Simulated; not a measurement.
# TmGa3: Hubbard U from linear response

Aim: a Hubbard U for Tm in TmGa3 from linear response.

Calculated with an electronic-structure code; functionals named at each step; plane waves, U on orthogonalised atomic orbitals unless named otherwise, collinear spin, no spin–orbit coupling.

In doubt: a part-filled 4f shell, where there is one, can sit in one of many states, so energies may not be the lowest and differences between runs may mislead.

**1. Set-up**

The structure is cubic, space group Pm-3m (No. 221). The conventional cell has a = 4.188 Å, b = 4.188 Å, c = 4.188 Å, α = 90.00°, β = 90.00°, γ = 90.00°. Nearest to Tm lie 12 Ga at 2.96 Å. Ga has 4 Tm at 2.96 Å and 8 Ga at 2.96 Å nearest. Farther neighbours are not listed.

Open 4f shells have many stationary orbital fillings and no spin–orbit coupling acts here, so energy differences of a few meV can stem from the filling and not from the order.

**2. The magnetic state**

The response depends on the magnetic state, so a state is chosen first, with a typed U.

One start converged, under PBE with U = 6.12 eV on Tm f, ortho-atomic projectors.

Contents of input.yaml:

```yaml
crystal:
  lattice:
    - [4.188, 0.0, 0.0]
    - [0.0, 4.188, 0.0]
    - [0.0, 0.0, 4.188]
  atoms:
    - { symbol: Tm, position: [0.0, 0.0, 0.0], spin: 2.0 }
    - { symbol: Ga, position: [0.0, 0.5, 0.5] }
    - { symbol: Ga, position: [0.5, 0.0, 0.5] }
    - { symbol: Ga, position: [0.5, 0.5, 0.0] }
magnetization:
  spin_polarized: true
kpoints:
  mp_grid: { grid: [9, 9, 9] }
hamiltonian:
  xc: pbe
  hubbard:
    sites: [{ species: Tm, l: f, u_eff: 6.12 }]
    projectors: ortho-atomic
scf:
  occupations: { method: fermi_dirac, width: 0.1 }
output:
  eigenvalues: true
```

Started as:

```
$ dft run input.yaml --threads 4 --pin off --max-ram 8192MiB --backend cpu --events-out ev --progress --plain --runs-dir out
```

Numbers of over 12 decimals in the logs are rounded to 6 here.

What it wrote:

```text
Engine: dft, aarch64-unknown-linux-gnu
Pseudopotentials: kind: paw
Pseudopotential: Tm, paw, valence charge 23, recommended cutoff 420 eV (normal), Tm.paw
Pseudopotential: Ga, paw, valence charge 13, recommended cutoff 420 eV (normal), Ga.paw
Functional definition: PBE
  parameter kappa = 0.804
  parameter beta = 0.066725
  exchange = pbe_x(kappa = kappa, mu = beta*pi^2/3)
  correlation = pbe_c(beta = beta)
Crystal: 4 atoms, lattice volume = 73.455 Å³
Basis set: ecut = 420 eV, 1365 PW (Γ)
Bands: 40, of which v1, the nominal top of the filled ones, is band 31 counted from 1 (30 counted from 0)
Symmetry: 48 space group operations
Space group: Pm-3m (ITA 221), of the structure as read, at distance tolerance 4.2e-5 Å
Magnetic group: BNS 221.92 (UNI 1594), of the structure as read, at distance tolerance 4.2e-5 Å
k-points: 35 of 729
Non-local potential: Tm, projectors of the file, l = 0: 3, l = 1: 2, l = 2: 2, l = 3: 3
Non-local potential: Ga, projectors of the file, l = 0: 2, l = 1: 2, l = 2: 3, l = 3: 1
PAW form: soft (Blöchl's): semilocal exchange-correlation on the pseudo side does not see the compensation charge
PAW one-centre angular grid: Tm, 590 points (default); XC on 64 Gauss nodes
PAW one-centre angular grid: Ga, 590 points (default); XC on 64 Gauss nodes
Initial density: superposition of atomic densities (chi_scale 0.1, normalization cell, long waves kept (reshape's long-wave potential 0.00 eV rms))
Initial wavefunctions: pseudopotential atomic-orbital guess
Functional: x = pbe(κ = 0.804, μ = 0.219515), c = pbe(β = 0.066725)
[...]
Magnetization: 1.0408 μB (31.5204 up, 30.4796 down)
Absolute magnetization: 1.1043 μB (∫|ρ↑−ρ↓|, with the PAW one-centre terms)
Spin contamination: 0.0753 ħ² per cell (⟨S²⟩ above its minimum at these occupations)
Per-site moments (μB) at R_I (Å): [(1.056182, 1.221562), (-0.00429875, 1.221562), (-0.00429875, 1.221562), (-0.00429875, 1.221562)]
Free energy (F): -24261.614316 eV
Harris-Foulkes:  -24261.614316 eV  (|F-HF|=1.23e-9)
Internal energy: -24261.559092 eV  (E = F + TS)
E sigma→0 (E₀):  -24261.586704 eV
Entropy (-TS):   -0.055224 eV (-13.806 meV/atom)
Fermi energy:    12.631713 eV
--- Per-component energies (eV) ---
  E_band       = 44.837149
  E_kinetic    = 705.695454
  E_local      = -10793.634447  (includes V_loc(G=0)·N_el)
  E_nonlocal   = 2768.971125
  E_hartree    = 4829.711906
  E_xc         = -377.425363
  E_vxc        = -374.533231  (∫ρ·V_xc dr)
  E_hubbard    = 0.491349  (on-site DFT+U / exact-exchange correction)
  E_vhub       = -38.309881  (the Hubbard potential's part of the band-sum identity)
  E_paw        = -13529.956727  (= ΣΔE_a)
  E_vpaw       = -1882.772847  (= ΣTr[D̂ρ^β])
  E_aug_tail   = -0.000336  (compensation charges beyond the density's cutoff)
  E_ewald      = -7865.412053
  E_smearing   = -0.055224  (= −TS)
  E_closure    = -0.000000  (closes the sum)
  Σ components = -24261.614316   (vs F -24261.614316, Δ=0.00e0)
--- Band table (eV; the first three rows and the last of 170) ---
  k-point 0 ↑: bands = [... 27 lower, 10.4897, 10.6013, 11.4857, 11.6805, 11.6805, 16.0777, 16.5852, 16.6817, ... 5 higher]
  k-point 1 ↑: bands = [... 27 lower, 10.5149, 10.6018, 11.5388, 11.6662, 12.0371, 15.9771, 16.0116, 16.1489, ... 5 higher]
  k-point 2 ↑: bands = [... 27 lower, 10.6005, 10.6302, 11.5161, 11.6121, 12.8371, 14.6794, 15.3243, 15.3430, ... 5 higher]
  k-point 84 ↓: bands = [... 27 lower, 11.0617, 11.0697, 11.5001, 11.5016, 11.6127, 16.0287, 17.6490, 18.6390, ... 5 higher]
Occupation matrices written to <dir>
[key lines of the parts left out:]
SCF converged after 32 iterations (21 of them in the search for the orbital order of the open f shells)
```

Wall time 70 s (4 threads of Arm Neoverse V2, shared host); peak memory 0.7 GiB; 4.3 min of CPU time.

Reading the cycles: dr2 is the Hartree energy of the density residual (eV), the measure of convergence; HF is the Harris–Foulkes estimate of the energy, which meets the free energy F at convergence.

Spin moment in the sphere by atom:

```
atom  spin moment in the sphere (μB)
 Tm1                            1.06
 Ga2                            0.00
 Ga3                            0.00
 Ga4                            0.00
```

**3. PBE**

A run without U, to see what the plain functional makes of this start.

input.yaml, the sections that differ from step 2:

```yaml
crystal:
  lattice:
    - [4.188, 0.0, 0.0]
    - [0.0, 4.188, 0.0]
    - [0.0, 0.0, 4.188]
  atoms:
    - { symbol: Tm, position: [0.0, 0.0, 0.0], spin: 1.2 }
    - { symbol: Ga, position: [0.0, 0.5, 0.5] }
    - { symbol: Ga, position: [0.5, 0.0, 0.5] }
    - { symbol: Ga, position: [0.5, 0.5, 0.0] }
kpoints:
  mp_grid: { grid: [10, 10, 10] }
hamiltonian:
  xc: pbe
# magnetization, scf, output: as in step 2
```

What it wrote:

```text
Warning: where this run starts from atoms, the 4f shell of Tm (site 0, from 0) starts with a moment of 1.50 μB, by Hund's first rule and in the place of the 1.20 μB that the deck gives it, the electrons of either spin spread evenly over its orbitals. The first iterations hold it so, then one of them chooses the order of the orbitals in the run's own bands; that SCF has its whole band count from the start. To start from spheres of the given moment, with no order chosen, type scf.initial_density.shell_occupations: []
[...]
Crystal: 4 atoms, lattice volume = 73.455 Å³
Basis set: ecut = 420 eV, 1365 PW (Γ)
Bands: 38, of which v1, the nominal top of the filled ones, is band 31 counted from 1 (30 counted from 0)
Symmetry: 48 space group operations
[...]
k-points: 56 of 1000
[...]
SCF iter   1: F=—  HF=-24266.467703 eV  |F-HF|=—  |Δ(HF+E_count)|=         —  Δρ=4.12e-2 (↑2.67e-2 ↓4.12e-2)  dr2=5.59e0  dr2_m=2.27e-1  M=1.158 μB ∫|m|=1.284 μB  β_m=0.30  ethr=3.10e-3  ⟨swp⟩=5.8  Hψ=15956  notcnv=0  defer=22
[...]
SCF iter  31: F=-24262.521666 eV  HF=-24262.521666 eV  |F-HF|=2.59e-9  |Δ(HF+E_count)|=  4.95e-10  Δρ=2.55e-6 (↑1.75e-7 ↓2.55e-6)  dr2=2.94e-9  dr2_m=1.17e-9  M=1.272 μB ∫|m|=1.368 μB  ethr=8.92e-12  ⟨swp⟩=1.8  Hψ=9848  notcnv=0
SCF 1 converged in 31 iterations: F = -24262.521666 eV  dr2 = 2.94e-9
[...]
Symmetry: 12 space group operations
k-points: 116 of 1000
[...]
iteration 7: the lowest order of the open f orbitals that was found in this iteration's bands is taken; the next order that was found lies 8 meV over it there
[...]
SCF 2 converged in 35 iterations: F = -24262.533007 eV  dr2 = 1.54e-9
SCF converged after 35 iterations
Magnetization: 1.2877 μB (31.6439 up, 30.3561 down)
Absolute magnetization: 1.3922 μB (∫|ρ↑−ρ↓|, with the PAW one-centre terms)
[...]
Per-site moments (μB) at R_I (Å): [(1.336852, 1.221562), (-0.00953888, 1.221562), (-0.00953888, 1.221562), (-0.00953888, 1.221562)]
Free energy (F): -24262.533007 eV
[...]
Internal energy: -24262.292066 eV  (E = F + TS)
E sigma→0 (E₀):  -24262.412536 eV
Entropy (-TS):   -0.240942 eV (-60.235 meV/atom)
Fermi energy:    12.738708 eV
[...]
--- Band table (eV; the first three rows and the last of 232) ---
  k-point 0 ↑: bands = [... 27 lower, 11.3738, 11.4590, 11.7833, 11.7833, 11.8935, 16.0528, 16.2946, 16.2946, ... 3 higher]
  k-point 1 ↑: bands = [... 27 lower, 11.4153, 11.4613, 11.7729, 11.8363, 12.0539, 15.8566, 15.8570, 16.2613, ... 3 higher]
  k-point 2 ↑: bands = [... 27 lower, 11.4599, 11.4695, 11.7350, 11.7956, 12.6696, 14.9173, 15.3077, 15.3094, ... 3 higher]
  k-point 115 ↓: bands = [... 27 lower, 12.2394, 12.2516, 12.2839, 12.7108, 12.7108, 12.7448, 15.5137, 18.2103, ... 3 higher]
```

The job ended after 60 s (4 threads; peak memory 0.85 GiB; 3.9 min of CPU time).

This step gave:

```
magnetization  : 1.288 μB
final state    : ferromagnetic
largest moment : 1.337 μB
```

**4. Another input**

The input is changed on purpose, to see how the run answers a poor choice.

input.yaml: that of step 3 with these lines changed.

```diff
@@ -15,5 +15,6 @@
 hamiltonian:
-  xc: pbe
+  xc: lda+u
 scf:
   occupations: { method: fermi_dirac, width: 0.1 }
+  max_iter: 75
 output:
```

What it wrote:

```text
Error: YAML parse error: error: line 16 column 7: hamiltonian.xc: unknown variant `lda+u`, expected one of `lda`, `lda-pw`, `pw92`, `pbe`, `pbesol`, `rpbe`, `revpbe`, `blyp`, `pbe0`, `revpbe0`, `b3lyp`, `b3lyp5`, `hse06`, `wpbeh`, `hiss`, `lc_wpbe`, `cam_b3lyp`, `hf`, `r2scan`, `r2scanh`, `r2scan0`, `r2scan50`
  --> <input>:16:7
   |
14 |   mp_grid: { grid: [10, 10, 10] }
15 | hamiltonian:
16 |   xc: lda+u
   |       ^ hamiltonian.xc: unknown variant `lda+u`, expected one of `lda`, `lda-pw`, `pw92`, `pbe`, `pbesol`, `rpbe`, `revpbe`, `blyp`, `pbe0`, `revpbe0`, `b3lyp`, `b3lyp5`, `hse06`, `wpbeh`, `hiss`, `lc_wpbe`, `cam_b3lyp`, `hf`, `r2scan`, `r2scanh`, `r2scan0`, `r2scan50`
17 | scf:
18 |   occupations: { method: fermi_dirac, width: 0.1 }
   |
```

Wall time 0.02 s (4 threads); peak memory 0.022 GiB.

The program refused the input before any cycle.

The program's message: “Error: YAML parse error: error: line 16 column 7: hamiltonian.xc: unknown variant `lda+u`, expected one of `lda`, `lda-pw`, `pw92`, `pbe`, `pbesol`, `rpbe`, `revpbe`, `blyp`, `pbe0`, `revpbe0`, `b3lyp …”

The change that led to it: hamiltonian.xc = "lda+u".

**5. PBE, one cell**

The cheapest recipe shifts the site in the one cell.

input.yaml, the sections that differ from step 4:

```yaml
kpoints:
  mp_grid: { grid: [7, 7, 7] }
hamiltonian:
  xc: pbe
  hubbard:
    sites: [{ species: Tm, l: f, u_eff: linear-response }]
    projectors: ortho-atomic
scf:
  occupations: { method: fermi_dirac, width: 0.1 }
# crystal, magnetization, output: as in step 4
```

What it wrote:

```text
[...]
davidson cushion auto → off  (block headroom 6 ≥ Hubbard manifold empty extent 1; pin scf.eigensolver.cushion to override)
LR-U cycle 1: input U_eff = [0.000] eV
Crystal: 4 atoms, lattice volume = 73.455 Å³
Basis set: ecut = 420 eV, 1365 PW (Γ)
Bands: 38, of which v1, the nominal top of the filled ones, is band 31 counted from 1 (30 counted from 0)
Symmetry: 48 space group operations
[...]
k-points: 20 of 343
[...]
Starting moments: Σ|m| = 1.2 μB on 1 of 4 sites
[...]
iter 1 solved again at ethr=3.68e-2 eV; its pass at ethr=1.00e-1 eV (dr2=2.28e1 eV) is discarded
[...]
SCF iter   6: F=—  HF=-24261.858208 eV  |F-HF|=—  |Δ(HF+E_count)|=   8.56e-1  Δρ=4.79e-2 (↑4.79e-2 ↓4.57e-2)  dr2=1.40e-2  dr2_m=1.47e0  M=1.260 μB ∫|m|=1.444 μB  β_m=0.30  ethr=2.55e-5  ⟨swp⟩=4.2  Hψ=6676  notcnv=0  defer=4
eigensolver tolerance schedule: the retry pair's looser diagonalisation over-reported the residual by 0.13 of it (diagonalisation noise at 0.13 of the residual, at the tolerance the schedule requests for it); recorded, not acted on — ethr = c·dr2/N_el stays at c = 1.0e-1
SCF iter   7: F=—  HF=-24262.197607 eV  |F-HF|=—  |Δ(HF+E_count)|=   3.39e-1  Δρ=3.43e-2 (↑3.43e-2 ↓2.28e-2)  dr2=9.68e-2  dr2_m=5.48e-1  M=1.327 μB ∫|m|=1.505 μB  β_m=0.30  ethr=2.26e-5  ⟨swp⟩=3.6  Hψ=3594  notcnv=0  defer=2
[...]
SCF iter   9: F=—  HF=-24262.439922 eV  |F-HF|=—  |Δ(HF+E_count)|=   7.99e-2  Δρ=4.17e-2 (↑1.35e-2 ↓4.17e-2)  dr2=4.39e-1  dr2_m=5.09e-1  M=1.059 μB ∫|m|=1.250 μB  β_m=0.30  ethr=2.26e-5  ⟨swp⟩=3.0  Hψ=3015  notcnv=0
[...]
spin-set hold released at iteration 9 (site moments contracting): the magnetisation degrees of freedom join the quasi-Newton model from the next iteration; the mixer history was flushed
SCF iter  10: F=—  HF=-24262.699073 eV  |F-HF|=—  |Δ(HF+E_count)|=   2.59e-1  Δρ=9.39e-2 (↑1.75e-2 ↓9.39e-2)  dr2=6.54e0  dr2_m=1.01e0  M=1.920 μB ∫|m|=2.028 μB  β_m=0.13  ethr=2.26e-5  ⟨swp⟩=5.2  Hψ=4435  notcnv=0  recentre
[...]
SCF iter  30: F=-24262.512902 eV  HF=-24262.512902 eV  |F-HF|=7.28e-12  |Δ(HF+E_count)|=  7.28e-12  Δρ=7.73e-8 (↑9.53e-9 ↓7.73e-8)  dr2=2.34e-12  dr2_m=1.15e-12  M=1.232 μB ∫|m|=1.387 μB  ethr=1.00e-12  ⟨swp⟩=2.0  Hψ=2811  notcnv=0
SCF 1 converged in 30 iterations: F = -24262.512902 eV  dr2 = 2.34e-12
[...]
Starting moments: Σ|m| = 1.2 μB on 1 of 4 sites; this step starts from the density that it was given
[...]
SCF 2 converged in 15 iterations: F = -24262.355255 eV  dr2 = 5.03e-12
[...]
LR-U cycle 1: largest |computed − input| of the U and V asked for = 4.8068 eV
LR-U result after 1 cycle(s), on one cell, whose images are shifted too, at d_alpha = 0.0125 eV:
  orbit [0]: n₀ = 12.6128, χ₀ = -1.2871 eV⁻¹, χ = -0.1791 eV⁻¹, U = 4.807 eV (written back: yes)
Signs of the perturbation — each orbit's converged response is one sign's alone; on orbit [0], the minus sign is not solved: the plus sign's trace and free energy read its response alike
[...]
SCF 3 converged in 31 iterations: F = -24260.394152 eV  dr2 = 4.14e-8
[...]
Symmetry: 16 space group operations
k-points: 40 of 343
[...]
SCF 4 converged in 8 iterations: F = -24261.564713 eV  dr2 = 3.84e-10
[...]
Symmetry: 12 space group operations
k-points: 44 of 343
[...]
SCF 5 converged in 7 iterations: F = -24261.722593 eV  dr2 = 1.11e-8
[...]
SCF 6 converged in 8 iterations: F = -24261.698207 eV  dr2 = 9.68e-11
[...]
SCF 7 converged in 2 iterations: F = -24261.722593 eV  dr2 = 3.97e-8
[...]
SCF 8 converged in 30 iterations: F = -24260.408900 eV  dr2 = 2.27e-8
[...]
SCF 9 converged in 8 iterations: F = -24261.568921 eV  dr2 = 8.25e-10
[...]
SCF 10 converged in 7 iterations: F = -24261.726247 eV  dr2 = 5.31e-9
[...]
SCF 11 converged in 8 iterations: F = -24261.701766 eV  dr2 = 1.21e-10
[...]
SCF 12 converged in 2 iterations: F = -24261.726247 eV  dr2 = 7.15e-8
the Hubbard parameters are measured once more, on what the state that the run had ended on becomes at their starting values: an SCF that set out from it there kept its magnetic order and closed elsewhere than the state measured on first. The run's SCF is made again at these parameters
SCF converged after 2 iterations
Magnetization: 1.0528 μB (31.5264 up, 30.4736 down)
Absolute magnetization: 1.1446 μB (∫|ρ↑−ρ↓|, with the PAW one-centre terms)
[...]
Per-site moments (μB) at R_I (Å): [(1.083621, 1.221562), (-0.00696957, 1.221562), (-0.00696957, 1.221562), (-0.00696957, 1.221562)]
Free energy (F): -24261.726247 eV
[...]
Internal energy: -24261.674742 eV  (E = F + TS)
E sigma→0 (E₀):  -24261.700494 eV
Entropy (-TS):   -0.051505 eV (-12.876 meV/atom)
Fermi energy:    12.644403 eV
[...]
--- Band table (eV; the first three rows and the last of 88) ---
  k-point 0 ↑: bands = [... 27 lower, 10.8110, 10.9238, 11.5005, 11.7483, 11.7483, 16.0699, 16.5357, 16.6327, ... 3 higher]
  k-point 1 ↑: bands = [... 27 lower, 10.8378, 10.9252, 11.5691, 11.7188, 12.2605, 15.7054, 15.7423, 15.7758, ... 3 higher]
  k-point 2 ↑: bands = [... 27 lower, 10.9231, 10.9867, 11.5050, 11.6057, 13.3786, 13.9288, 15.0786, 15.0909, ... 3 higher]
  k-point 43 ↓: bands = [... 27 lower, 11.3601, 11.3601, 11.8714, 11.8714, 11.9457, 16.1872, 16.6769, 18.5188, ... 3 higher]
Occupation matrices written to <dir>
```

Wall time 2.6 min (4 threads); peak memory 0.99 GiB; 10 min of CPU time.

Bare and screened response, and U:

```
site  electrons  χ₀ (1/eV)  χ (1/eV)  U (eV)
 Tm1      12.61     -1.280   -0.1801    4.77
```

For Tm1 the on-site elements alone give 1/χ₀ − 1/χ = 4.77 eV, the inverses of the full matrices 4.77 eV, and the program reports 4.77 eV. The state, moments and gap printed next belong to the closing SCF at this U.

The run measured the response more than once, since its state or its amplitude changed on the way; the table holds the last measurement, the one that the final SCF used.

Read from the output:

```
magnetization  : 1.053 μB
final state    : ferromagnetic
largest moment : 1.084 μB
```

U on Tm is 4.77 eV. All images of the site are shifted together here, so the value is not converged.

The run warns that the state on which the response was measured is in doubt.

**6. PBE, q-mesh 2×2×2**

This input is changed on purpose, to see how the response run answers a poor choice.

input.yaml: that of step 5 with these lines changed.

```diff
@@ -13,3 +13,3 @@
 kpoints:
-  mp_grid: { grid: [7, 7, 7] }
+  mp_grid: { grid: [10, 10, 10] }
 hamiltonian:
@@ -19,4 +19,7 @@
     projectors: ortho-atomic
+    lr: { qmesh: [2, 2, 2] }
+    lr_supercell: 2
 scf:
   occupations: { method: fermi_dirac, width: 0.1 }
+  max_iter: 100
 output:
```

What it wrote:

```text
Error: hamiltonian.hubbard.lr.qmesh with hamiltonian.hubbard.lr_supercell — the two are ways to one end, a shift with its images far off; keep one of them
```

It took 0.02 s on 4 threads; peak memory 0.031 GiB.

The program refused the input before any cycle.

The program's message: “Error: hamiltonian.hubbard.lr.qmesh with hamiltonian.hubbard.lr_supercell — the two are ways to one end, a shift with its images far off; keep one of them”

The fault put into the input: a supercell beside a q mesh.

**7. All values together**

In 1 run the self-consistent cycles ran away to U of over 30 eV, so the one-shot value is no stable fixed point there.

2 further runs (PBE, one cell, self-consistent and PBE, q-mesh 2×2×2, cutoff 520 eV, D4 dispersion, double counting around the mean field) did not converge, ran out of time or were refused, and are not shown.

```
          run    k-mesh  state of the response  U(Tm) (eV)  largest moment at that U (μB)  CPU time
          PBE  10×10×10                      -           0                           1.34   3.9 min
PBE, one cell     7×7×7           chosen order        4.77                           1.08    10 min
```

**8. Results**

- U(Tm): 4.77 eV

**Reading.** Linear response puts U for Tm in TmGa3 at 4.8 eV (PBE, one cell); no second recipe is at hand, so this account does not test its convergence. On one cell a shifted site acts on its own images, and only a mesh of wavevectors or a supercell can show how far that value is converged. Every run warned that its reference state is in doubt. The magnetic states on which the responses were measured: chosen order; 1 start finished among the 3 run to choose the order. Open 4f shells have many stationary orbital fillings and no spin–orbit coupling acts here, so energy differences of a few meV can stem from the filling and not from the order.

4 further runs of the session are left out of this account and of its counts and ranges: runs hit by known faults of a program or its files, repeats, responses too ill-conditioned to give a U, cells squeezed past sense, harmless faults, or fits whose shells could not be counted again from the structure.

[Logs and program files are shortened in this print: banners, set-up blocks, solver, clock and traceback lines can be left out without a mark of their own.]

[Logs are printed without paths, hosts, clocks, repeated set-up lines and the standing remarks that a program may print on its own settings, such as how far it seeks lower states.]

[Hosts, paths, dates, database ids (printed as entryN), source tags and the programs' standing remarks are cut or masked in the printed files.]

[Where a cell is said to come from a database of computed structures, the database is the Materials Project.]
